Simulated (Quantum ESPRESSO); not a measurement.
# MgO (Periclase) under biaxial strain, [111] free, part 2 of 3

How do the gap, the valleys and the masses of MgO (Periclase) change in a film strained to its substrate, grown along [111]? The cell was relaxed beforehand at this level; its volume lies 2.5 % over that of the starting entry.

Quantum ESPRESSO 7.5; DFT PBE, scalar-relativistic, plane waves, PseudoDojo norm-conserving pseudopotentials, table sr-pbe-0.4.1-standard.

So far, gap (eV): step 4 (band edges, strain +0 %) 4.49; step 6 (strain -0.005) 4.56; step 8 (strain 0.005) 4.38.

The database entry behind the starting cell differs from later determinations by our own check (about 0.1 % long), so it need not match the best structure at ambient conditions.

**10. Band edges, strain -1 %**

bands.in reads:

```
&control
  verbosity = 'high'
   calculation = 'bands'
   prefix = 'x'
   outdir = './tmp'
   pseudo_dir = './pseudo'
/
&system
  nbnd = 16
   ibrav = 0
   nat = 2
   ntyp = 2
   ecutwfc = 84.0
   occupations = 'smearing'
   smearing = 'gaussian'
   degauss = 0.001
/
&electrons
  diago_full_acc = .true.
  diago_thr_init = 1.0d-9
   conv_thr = 1.0d-10
   mixing_beta = 0.7
   electron_maxstep = 100
/
ATOMIC_SPECIES
 Mg     24.3050  Mg.upf
 O      15.9990  O.upf
CELL_PARAMETERS angstrom
     0.019045604    2.123732887    2.123732887
     2.123732887    0.019045604    2.123732887
     2.123732887    2.123732887    0.019045604
ATOMIC_POSITIONS crystal
 Mg     0.000000000   0.000000000   0.000000000
 O      0.500000000   0.500000000   0.500000000
K_POINTS crystal
 106
   0.000000000  0.000000000  0.000000000 1
   0.000024250  0.002704021  0.002704021 1
   0.002704021  0.000024250  0.002704021 1
   0.002704021  0.002704021  0.000024250 1
   0.001929178  0.001929178  0.003824063 1
  -0.001894884  0.001894884  0.000000000 1
   0.001929178  0.003824063  0.001929178 1
  -0.001894884  0.000000000  0.001894884 1
      [... 98 more points cut here ...]
```

Command:

```bash
OMP_NUM_THREADS=1 mpirun -n 4 pw.x -nk 4 -in bands.in > bands.out
```

The program printed:

```text
[banner, memory and clock lines left out]
Program PWSCF v.7.5

     Atomic positions and unit cell read from directory:
     ./tmp/x.save/

     Message from routine setup:
     using ibrav=0 with symmetry is DISCOURAGED, use correct ibrav instead

     G-vector sticks info

     bravais-lattice index     =            0
     lattice parameter (alat)  =       5.6757  a.u.
     unit-cell volume          =     127.5395 (a.u.)^3
     number of atoms/cell      =            2
     number of atomic types    =            2
     number of electrons       =        16.00
[...]
k = 0.0038 0.0000 0.0000 (  1657 PWs)   bands (ev):

   -64.4847 -31.2391 -31.2391 -31.2327  -9.2173   7.8454   7.9471   7.9475
[...]
k = 0.0000 0.0038 0.0000 (  1657 PWs)   bands (ev):

[...]
k = 0.0000 0.0000 0.0038 (  1657 PWs)   bands (ev):

[...]
[... levels at further points cut ...]
          k = 0.0083-0.0083-0.0083 (  1657 PWs)   bands (ev):

   -64.4847 -31.2392 -31.2391 -31.2328  -9.2159   7.8437   7.9386   7.9466
    12.5752  23.5477  23.9101  23.9382  27.5756  29.5302  29.5324  31.8924

     XML data file, pseudopotentials, collected wavefunctions
```

Elapsed: 4.9 s, on 4 MPI ranks of Intel Xeon Platinum 8488C (Sapphire Rapids), shared host; peak memory 0.14 GiB; 19 s of CPU time.

Principal masses from central differences at 0.008 and 0.03 1/Å; none where several bands meet, where no mass tensor could be fitted or where the gap at the point is too small for a parabola; 0.04 and 0.08 1/Å away from Γ, extrapolated to zero step, since the plane-wave count jumps with k. Band extrema:

```csv
band,point,k1,k2,k3,valleys in the zone,degeneracy,E - E_VBM (eV),direct gap there (eV),m1 (m_e),m2 (m_e),m3 (m_e),DOS mass of one valley (m_e),conductivity mass (m_e),non-parabolicity (1/eV)
conduction,Γ,0,0,0,1,1,4.618,4.618,0.341,0.348,0.348,0.346,0.346,-
valence,Γ,0,0,0,1,2,0,4.618,-,-,-,-,-,-
```

The gap is 4.618 eV, +124 meV against the first member of the series.

**11. Cell, strain +1 %**

scf.in reads:

```
&control
   calculation = 'scf'
   prefix = 'x'
   outdir = './tmp'
   pseudo_dir = './pseudo'
   tprnfor = .true.
   tstress = .true.
/
&system
   ibrav = 0
   nat = 2
   ntyp = 2
   ecutwfc = 84.0
   occupations = 'smearing'
   smearing = 'gaussian'
   degauss = 0.001
/
&electrons
   conv_thr = 1.0d-10
   mixing_beta = 0.7
   electron_maxstep = 100
/
ATOMIC_SPECIES
 Mg     24.3050  Mg.upf
 O      15.9990  O.upf
CELL_PARAMETERS angstrom
    -0.018557522    2.128648696    2.128648696
     2.128648696   -0.018557522    2.128648696
     2.128648696    2.128648696   -0.018557522
ATOMIC_POSITIONS crystal
 Mg     0.000000000   0.000000000   0.000000000
 O      0.500000000   0.500000000   0.500000000
K_POINTS automatic
 8 8 8 0 0 0
```

Command:

```bash
OMP_NUM_THREADS=1 mpirun -n 4 pw.x -nk 4 -in scf.in > scf.out
```

The program printed:

```text
[banner, memory and clock lines left out]
Program PWSCF v.7.5

     Message from routine setup:
     using ibrav=0 with symmetry is DISCOURAGED, use correct ibrav instead

     G-vector sticks info

     bravais-lattice index     =            0
     lattice parameter (alat)  =       5.6889  a.u.
     unit-cell volume          =     131.8806 (a.u.)^3
     number of atoms/cell      =            2
     number of atomic types    =            2
[...]
Total force =     0.000000     Total SCF correction =     0.000000

     Computing stress (Cartesian axis) and pressure

          total   stress  (Ry/bohr**3)                   (kbar)     P=      -23.69
  -0.00016101   0.00008069   0.00008069          -23.69       11.87       11.87
   0.00008069  -0.00016101   0.00008069           11.87      -23.69       11.87
   0.00008069   0.00008069  -0.00016101           11.87       11.87      -23.69

     XML data file, charge density, pseudopotentials, collected wavefunctions
[key lines of the parts left out:]
!    total energy              =    -152.10230160 Ry
the Fermi energy is     8.8079 ev
convergence has been achieved in   9 iterations
```

The job ended after 4.8 s (4 MPI ranks; peak memory 0.14 GiB).

With a free strain of -0.31 %, built into this cell, the stress on the free axis is gone.

**12. Band edges, strain +1 %**

bands.in reads:

```
&control
  verbosity = 'high'
   calculation = 'bands'
   prefix = 'x'
   outdir = './tmp'
   pseudo_dir = './pseudo'
/
&system
  nbnd = 16
   ibrav = 0
   nat = 2
   ntyp = 2
   ecutwfc = 84.0
   occupations = 'smearing'
   smearing = 'gaussian'
   degauss = 0.001
/
&electrons
  diago_full_acc = .true.
  diago_thr_init = 1.0d-9
   conv_thr = 1.0d-10
   mixing_beta = 0.7
   electron_maxstep = 100
/
ATOMIC_SPECIES
 Mg     24.3050  Mg.upf
 O      15.9990  O.upf
CELL_PARAMETERS angstrom
    -0.018557522    2.128648696    2.128648696
     2.128648696   -0.018557522    2.128648696
     2.128648696    2.128648696   -0.018557522
ATOMIC_POSITIONS crystal
 Mg     0.000000000   0.000000000   0.000000000
 O      0.500000000   0.500000000   0.500000000
K_POINTS crystal
 106
   0.000000000  0.000000000  0.000000000 1
  -0.000023628  0.002710280  0.002710280 1
   0.002710280 -0.000023628  0.002710280 1
   0.002710280  0.002710280 -0.000023628 1
   0.001899750  0.001899750  0.003832914 1
  -0.001933165  0.001933165  0.000000000 1
   0.001899750  0.003832914  0.001899750 1
  -0.001933165  0.000000000  0.001933165 1
      [... 98 more points cut here ...]
```

Command:

```bash
OMP_NUM_THREADS=1 mpirun -n 4 pw.x -nk 4 -in bands.in > bands.out
```

The program printed:

```text
[banner, memory and clock lines left out]
Program PWSCF v.7.5

     Atomic positions and unit cell read from directory:
     ./tmp/x.save/

     Message from routine setup:
     using ibrav=0 with symmetry is DISCOURAGED, use correct ibrav instead

     G-vector sticks info

     bravais-lattice index     =            0
     lattice parameter (alat)  =       5.6889  a.u.
     unit-cell volume          =     131.8806 (a.u.)^3
     number of atoms/cell      =            2
     number of atomic types    =            2
     number of electrons       =        16.00
[...]
k = 0.0038 0.0000 0.0000 (  1737 PWs)   bands (ev):

   -65.0043 -31.7584 -31.7523 -31.7523  -9.4556   7.4829   7.4833   7.5757
[...]
k = 0.0000 0.0038 0.0000 (  1737 PWs)   bands (ev):

[...]
k = 0.0000 0.0000 0.0038 (  1737 PWs)   bands (ev):

[...]
[... levels at further points cut ...]
          k = 0.0083-0.0083-0.0083 (  1735 PWs)   bands (ev):

   -65.0043 -31.7584 -31.7524 -31.7523  -9.4543   7.4740   7.4825   7.5741
    11.8605  23.0584  23.0850  23.4592  26.8967  28.8013  28.8039  30.8869

     XML data file, pseudopotentials, collected wavefunctions
```

The job ended after 5.3 s (4 MPI ranks; peak memory 0.14 GiB; 20 s of CPU time).

Principal masses from central differences at 0.008 and 0.03 1/Å; none where several bands meet, where no mass tensor could be fitted or where the gap at the point is too small for a parabola; 0.04 and 0.08 1/Å away from Γ, extrapolated to zero step, since the plane-wave count jumps with k. Band extrema:

| band | point | k1 | k2 | k3 | valleys in the zone | degeneracy | E - E_VBM (eV) | direct gap there (eV) | m1 (m_e) | m2 (m_e) | m3 (m_e) | DOS mass of one valley (m_e) | conductivity mass (m_e) | non-parabolicity (1/eV) |
| --- | --- | --- | --- | --- | --- | --- | --- | --- | --- | --- | --- | --- | --- | --- |
| conduction | Γ | 0 | 0 | 0 | 1 | 1 | 4.274 | 4.274 | 0.331 | 0.331 | 0.337 | 0.333 | 0.333 | - |
| valence | Γ | 0 | 0 | 0 | 1 | 1 | 0 | 4.274 | 0.336 | 3.91 | 3.91 | 1.73 | 0.86 | - |

The gap is 4.274 eV, -220 meV against the first member of the series.

**13. Cell, strain -1.5 %**

scf.in: that of step 11 with these lines changed.

```diff
@@ -26,5 +26,5 @@
 CELL_PARAMETERS angstrom
-    -0.018557522    2.128648696    2.128648696
-     2.128648696   -0.018557522    2.128648696
-     2.128648696    2.128648696   -0.018557522
+     0.028429555    2.122487105    2.122487105
+     2.122487105    0.028429555    2.122487105
+     2.122487105    2.122487105    0.028429555
 ATOMIC_POSITIONS crystal
```

Command:

```bash
OMP_NUM_THREADS=1 mpirun -n 4 pw.x -nk 4 -in scf.in > scf.out
```

The program printed:

```text
[banner, memory and clock lines left out]
Program PWSCF v.7.5

     Message from routine setup:
     using ibrav=0 with symmetry is DISCOURAGED, use correct ibrav instead

     G-vector sticks info

     bravais-lattice index     =            0
     lattice parameter (alat)  =       5.6726  a.u.
     unit-cell volume          =     126.4584 (a.u.)^3
     number of atoms/cell      =            2
     number of atomic types    =            2
[...]
Total force =     0.000000     Total SCF correction =     0.000000

     Computing stress (Cartesian axis) and pressure

          total   stress  (Ry/bohr**3)                   (kbar)     P=       40.27
   0.00027372  -0.00013721  -0.00013721           40.27      -20.18      -20.18
  -0.00013721   0.00027372  -0.00013721          -20.18       40.27      -20.18
  -0.00013721  -0.00013721   0.00027372          -20.18      -20.18       40.27

     XML data file, charge density, pseudopotentials, collected wavefunctions
[key lines of the parts left out:]
!    total energy              =    -152.10180839 Ry
the Fermi energy is     9.8176 ev
convergence has been achieved in   9 iterations
```

It took 4.8 s on 4 MPI ranks; peak memory 0.14 GiB; 18 s of CPU time.

With a free strain of +0.51 %, built into this cell, the stress on the free axis is gone.

**14. Band edges, strain -1.5 %**

bands.in reads:

```
&control
  verbosity = 'high'
   calculation = 'bands'
   prefix = 'x'
   outdir = './tmp'
   pseudo_dir = './pseudo'
/
&system
  nbnd = 16
   ibrav = 0
   nat = 2
   ntyp = 2
   ecutwfc = 84.0
   occupations = 'smearing'
   smearing = 'gaussian'
   degauss = 0.001
/
&electrons
  diago_full_acc = .true.
  diago_thr_init = 1.0d-9
   conv_thr = 1.0d-10
   mixing_beta = 0.7
   electron_maxstep = 100
/
ATOMIC_SPECIES
 Mg     24.3050  Mg.upf
 O      15.9990  O.upf
CELL_PARAMETERS angstrom
     0.028429555    2.122487105    2.122487105
     2.122487105    0.028429555    2.122487105
     2.122487105    2.122487105    0.028429555
ATOMIC_POSITIONS crystal
 Mg     0.000000000   0.000000000   0.000000000
 O      0.500000000   0.500000000   0.500000000
K_POINTS crystal
 106
   0.000000000  0.000000000  0.000000000 1
   0.000036198  0.002702435  0.002702435 1
   0.002702435  0.000036198  0.002702435 1
   0.002702435  0.002702435  0.000036198 1
   0.001936505  0.001936505  0.003821820 1
  -0.001885314  0.001885314  0.000000000 1
   0.001936505  0.003821820  0.001936505 1
  -0.001885314  0.000000000  0.001885314 1
      [... 98 more points cut here ...]
```

Command:

```bash
OMP_NUM_THREADS=1 mpirun -n 4 pw.x -nk 4 -in bands.in > bands.out
```

The program printed:

```text
[banner, memory and clock lines left out]
Program PWSCF v.7.5

     Atomic positions and unit cell read from directory:
     ./tmp/x.save/

     Message from routine setup:
     using ibrav=0 with symmetry is DISCOURAGED, use correct ibrav instead

     G-vector sticks info

     bravais-lattice index     =            0
     lattice parameter (alat)  =       5.6726  a.u.
     unit-cell volume          =     126.4584 (a.u.)^3
     number of atoms/cell      =            2
     number of atomic types    =            2
     number of electrons       =        16.00
[...]
k = 0.0038 0.0000 0.0000 (  1657 PWs)   bands (ev):

   -64.3522 -31.1081 -31.1081 -31.0986  -9.1547   7.9151   8.0696   8.0700
[...]
k = 0.0000 0.0038 0.0000 (  1657 PWs)   bands (ev):

[...]
k = 0.0000 0.0000 0.0038 (  1657 PWs)   bands (ev):

[...]
[... levels at further points cut ...]
          k = 0.0083-0.0083-0.0083 (  1657 PWs)   bands (ev):

   -64.3522 -31.1082 -31.1081 -31.0986  -9.1533   7.9135   8.0611   8.0691
    12.7584  23.5788  24.1306  24.1593  27.7449  29.7214  29.7245  32.1063

     XML data file, pseudopotentials, collected wavefunctions
```

Elapsed: 5 s, on 4 MPI ranks; peak memory 0.14 GiB; 19 s of CPU time.

Principal masses from central differences at 0.008 and 0.03 1/Å; none where several bands meet, where no mass tensor could be fitted or where the gap at the point is too small for a parabola; 0.04 and 0.08 1/Å away from Γ, extrapolated to zero step, since the plane-wave count jumps with k. Band extrema:

| band | point | k1 | k2 | k3 | valleys in the zone | degeneracy | E - E_VBM (eV) | direct gap there (eV) | m1 (m_e) | m2 (m_e) | m3 (m_e) | DOS mass of one valley (m_e) | conductivity mass (m_e) | non-parabolicity (1/eV) |
| --- | --- | --- | --- | --- | --- | --- | --- | --- | --- | --- | --- | --- | --- | --- |
| conduction | Γ | 0 | 0 | 0 | 1 | 1 | 4.679 | 4.679 | 0.341 | 0.352 | 0.352 | 0.349 | 0.349 | - |
| valence | Γ | 0 | 0 | 0 | 1 | 2 | 0 | 4.679 | - | - | - | - | - | - |

The gap is 4.679 eV, +185 meV against the first member of the series.

**15. Cell, strain +1.5 %**

scf.in: that of step 13 with these lines changed.

```diff
@@ -26,5 +26,5 @@
 CELL_PARAMETERS angstrom
-     0.028429555    2.122487105    2.122487105
-     2.122487105    0.028429555    2.122487105
-     2.122487105    2.122487105    0.028429555
+    -0.027966719    2.129869233    2.129869233
+     2.129869233   -0.027966719    2.129869233
+     2.129869233    2.129869233   -0.027966719
 ATOMIC_POSITIONS crystal
```

Command:

```bash
OMP_NUM_THREADS=1 mpirun -n 4 pw.x -nk 4 -in scf.in > scf.out
```

The program printed:

```text
[banner, memory and clock lines left out]
Program PWSCF v.7.5

     Message from routine setup:
     using ibrav=0 with symmetry is DISCOURAGED, use correct ibrav instead

     G-vector sticks info

     bravais-lattice index     =            0
     lattice parameter (alat)  =       5.6923  a.u.
     unit-cell volume          =     132.9706 (a.u.)^3
     number of atoms/cell      =            2
     number of atomic types    =            2
[...]
Total force =     0.000000     Total SCF correction =     0.000000

     Computing stress (Cartesian axis) and pressure

          total   stress  (Ry/bohr**3)                   (kbar)     P=      -34.95
  -0.00023755   0.00011903   0.00011903          -34.95       17.51       17.51
   0.00011903  -0.00023755   0.00011903           17.51      -34.95       17.51
   0.00011903   0.00011903  -0.00023755           17.51       17.51      -34.95

     XML data file, charge density, pseudopotentials, collected wavefunctions
[key lines of the parts left out:]
!    total energy              =    -152.10191462 Ry
the Fermi energy is     8.5715 ev
convergence has been achieved in   9 iterations
```

Wall time 4.8 s (4 MPI ranks); peak memory 0.14 GiB; 18 s of CPU time.

With a free strain of -0.47 %, built into this cell, the stress on the free axis is gone.

**16. Band edges, strain +1.5 %**

bands.in reads:

```
&control
  verbosity = 'high'
   calculation = 'bands'
   prefix = 'x'
   outdir = './tmp'
   pseudo_dir = './pseudo'
/
&system
  nbnd = 16
   ibrav = 0
   nat = 2
   ntyp = 2
   ecutwfc = 84.0
   occupations = 'smearing'
   smearing = 'gaussian'
   degauss = 0.001
/
&electrons
  diago_full_acc = .true.
  diago_thr_init = 1.0d-9
   conv_thr = 1.0d-10
   mixing_beta = 0.7
   electron_maxstep = 100
/
ATOMIC_SPECIES
 Mg     24.3050  Mg.upf
 O      15.9990  O.upf
CELL_PARAMETERS angstrom
    -0.027966719    2.129869233    2.129869233
     2.129869233   -0.027966719    2.129869233
     2.129869233    2.129869233   -0.027966719
ATOMIC_POSITIONS crystal
 Mg     0.000000000   0.000000000   0.000000000
 O      0.500000000   0.500000000   0.500000000
K_POINTS crystal
 106
   0.000000000  0.000000000  0.000000000 1
  -0.000035608  0.002711834  0.002711834 1
   0.002711834 -0.000035608  0.002711834 1
   0.002711834  0.002711834 -0.000035608 1
   0.001892377  0.001892377  0.003835112 1
  -0.001942735  0.001942735  0.000000000 1
   0.001892377  0.003835112  0.001892377 1
  -0.001942735  0.000000000  0.001942735 1
      [... 98 more points cut here ...]
```

Command:

```bash
OMP_NUM_THREADS=1 mpirun -n 4 pw.x -nk 4 -in bands.in > bands.out
```

The program printed:

```text
[banner, memory and clock lines left out]
Program PWSCF v.7.5

     Atomic positions and unit cell read from directory:
     ./tmp/x.save/

     Message from routine setup:
     using ibrav=0 with symmetry is DISCOURAGED, use correct ibrav instead

     G-vector sticks info

     bravais-lattice index     =            0
     lattice parameter (alat)  =       5.6923  a.u.
     unit-cell volume          =     132.9706 (a.u.)^3
     number of atoms/cell      =            2
     number of atomic types    =            2
     number of electrons       =        16.00
[...]
k = 0.0038 0.0000 0.0000 (  1765 PWs)   bands (ev):

   -65.1317 -31.8872 -31.8781 -31.8781  -9.5124   7.3730   7.3733   7.5102
[...]
k = 0.0000 0.0038 0.0000 (  1765 PWs)   bands (ev):

[...]
k = 0.0000 0.0000 0.0038 (  1765 PWs)   bands (ev):

[...]
[... levels at further points cut ...]
          k = 0.0083-0.0083-0.0083 (  1761 PWs)   bands (ev):

   -65.1317 -31.8872 -31.8782 -31.8781  -9.5111   7.3641   7.3726   7.5086
    11.6863  22.8530  22.8792  23.4446  26.7259  28.6273  28.6315  30.6025

     XML data file, pseudopotentials, collected wavefunctions
```

Run time: 5.3 s. Hardware: 4 MPI ranks; peak memory 0.14 GiB; 20 s of CPU time.

Principal masses from central differences at 0.008 and 0.03 1/Å; none where several bands meet, where no mass tensor could be fitted or where the gap at the point is too small for a parabola; 0.04 and 0.08 1/Å away from Γ, extrapolated to zero step, since the plane-wave count jumps with k. Band extrema:

| band | point | k1 | k2 | k3 | valleys in the zone | degeneracy | E - E_VBM (eV) | direct gap there (eV) | m1 (m_e) | m2 (m_e) | m3 (m_e) | DOS mass of one valley (m_e) | conductivity mass (m_e) | non-parabolicity (1/eV) |
| --- | --- | --- | --- | --- | --- | --- | --- | --- | --- | --- | --- | --- | --- | --- |
| conduction | Γ | 0 | 0 | 0 | 1 | 1 | 4.165 | 4.165 | 0.328 | 0.328 | 0.336 | 0.331 | 0.33 | - |
| valence | Γ | 0 | 0 | 0 | 1 | 1 | 0 | 4.165 | 0.335 | 3.76 | 3.76 | 1.68 | 0.853 | - |

The gap is 4.165 eV, -328 meV against the first member of the series.

**17. Cell, strain -2 %**

scf.in: that of step 15 with these lines changed.

```diff
@@ -26,5 +26,5 @@
 CELL_PARAMETERS angstrom
-    -0.027966719    2.129869233    2.129869233
-     2.129869233   -0.027966719    2.129869233
-     2.129869233    2.129869233   -0.027966719
+     0.037831739    2.121259555    2.121259555
+     2.121259555    0.037831739    2.121259555
+     2.121259555    2.121259555    0.037831739
 ATOMIC_POSITIONS crystal
```

Command:

```bash
OMP_NUM_THREADS=1 mpirun -n 4 pw.x -nk 4 -in scf.in > scf.out
```

The program printed:

```text
[banner, memory and clock lines left out]
Program PWSCF v.7.5

     Message from routine setup:
     using ibrav=0 with symmetry is DISCOURAGED, use correct ibrav instead

     G-vector sticks info

     bravais-lattice index     =            0
     lattice parameter (alat)  =       5.6695  a.u.
     unit-cell volume          =     125.3813 (a.u.)^3
     number of atoms/cell      =            2
     number of atomic types    =            2
[...]
Total force =     0.000000     Total SCF correction =     0.000000

     Computing stress (Cartesian axis) and pressure

          total   stress  (Ry/bohr**3)                   (kbar)     P=       54.70
   0.00037184  -0.00018641  -0.00018641           54.70      -27.42      -27.42
  -0.00018641   0.00037184  -0.00018641          -27.42       54.70      -27.42
  -0.00018641  -0.00018641   0.00037184          -27.42      -27.42       54.70

     XML data file, charge density, pseudopotentials, collected wavefunctions
[key lines of the parts left out:]
!    total energy              =    -152.10118272 Ry
the Fermi energy is    10.0029 ev
convergence has been achieved in   9 iterations
```

It took 4.7 s on 4 MPI ranks; peak memory 0.14 GiB.

With a free strain of +0.67 %, built into this cell, the stress on the free axis is gone.

(Continued in part 3 of 3.)

[Launcher and loader lines and one remark on files are left out of these logs.]

[Logs are printed without paths, hosts, clocks, repeated set-up lines and the standing remarks that a program may print on its own settings, such as how far it seeks lower states.]

[Hosts, paths, dates, database ids (printed as entryN), source tags and the programs' standing remarks are cut or masked in the printed files.]
